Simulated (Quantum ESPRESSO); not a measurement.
## InP: electronic free energy of the static lattice less the lowest against volume, fitted and tested on a withheld row

The database entry behind the starting cell differs from later determinations by our own check (0.1 to 0.3 % short, probably kX units), so it need not match the best structure at ambient conditions.

System: InP, 1 In and 1 P in the cell, space group F-43m. From the study “InP (F-43m): pressure coefficients of the zone-centre modes”.

Method: DFT LDA, scalar-relativistic, plane waves, PseudoDojo norm-conserving pseudopotentials (Quantum ESPRESSO 7.5). Settings shared by all rows: cutoff 77 Ry, 12×12×12 k-mesh, fixed occupations, SCF threshold 1.00e-12 Ry.

Each row is one run; the cell is scaled evenly and the fractional positions agree within 0.0002.

The table, with one value held back (times on 8 MPI ranks of Arm Neoverse V1, shared host):

| volume (Å³/atom) | electronic free energy of the static lattice less the lowest (meV/atom) | time |
| --- | --- | --- |
| 20.516 | 219.4 | 11 s |
| 21.089 | 155.2 | 11 s |
| 21.75 | 97.7 | 10 s |
| 22.527 | 49.4 | 11 s |
| 23.473 | ? | 11 s |
| 24.674 | 0.0 | 10 s |
| 26.346 | 22.1 | 11 s |

What electronic free energy of the static lattice less the lowest should the row at volume = 23.473 Å³/atom hold? Fit a suitable law to the other rows.

**Law.** Energy against volume follows the Birch–Murnaghan form, which is a polynomial in the Eulerian strain: third order, a cubic in t = (V/22.527)^(−2/3) − 1. In symbols, E = c0 + c1 t + c2 t² + c3 t³, with electronic free energy of the static lattice less the lowest in meV/atom.

**Fit.** Least squares on 6 rows gives c0 = 49.463, c1 = 1687.65, c2 = 14603.6 and c3 = 3666.1.

| volume (Å³/atom) | t | computed | fit | computed − fit |
| --- | --- | --- | --- | --- |
| 20.516 | 0.064324 | 219.4 | 219.42 | -0.02 |
| 21.089 | 0.044957 | 155.2 | 155.18 | 0.02 |
| 21.75 | 0.023676 | 97.7 | 97.66 | 0.04 |
| 22.527 | 0 | 49.4 | 49.46 | -0.06 |
| 24.674 | -0.058885 | 0.0 | -0.03 | 0.03 |
| 26.346 | -0.099136 | 22.1 | 22.11 | -0.01 |

The slope vanishes at t = -0.0591, so the minimum lies at V = 22.527 × (1 + t)^(−3/2) = 24.68 Å³/atom. There B = V d²E/dV² = (4/9)(1 + t)² (d²E/dt²) / V = 71.3 GPa.

**Prediction.** At volume = 23.473 Å³/atom, t = -0.027052, so the law predicts 14.42 meV/atom. The computed value is 14.4 meV/atom, within one unit of its last digit of the prediction. The row lies between fitted rows, so this is an interpolation. The miss is of the size of the rounding of the printed values.

[Hosts, paths, dates, database ids (printed as entryN), source tags and the programs' standing remarks are cut or masked in the printed files.]
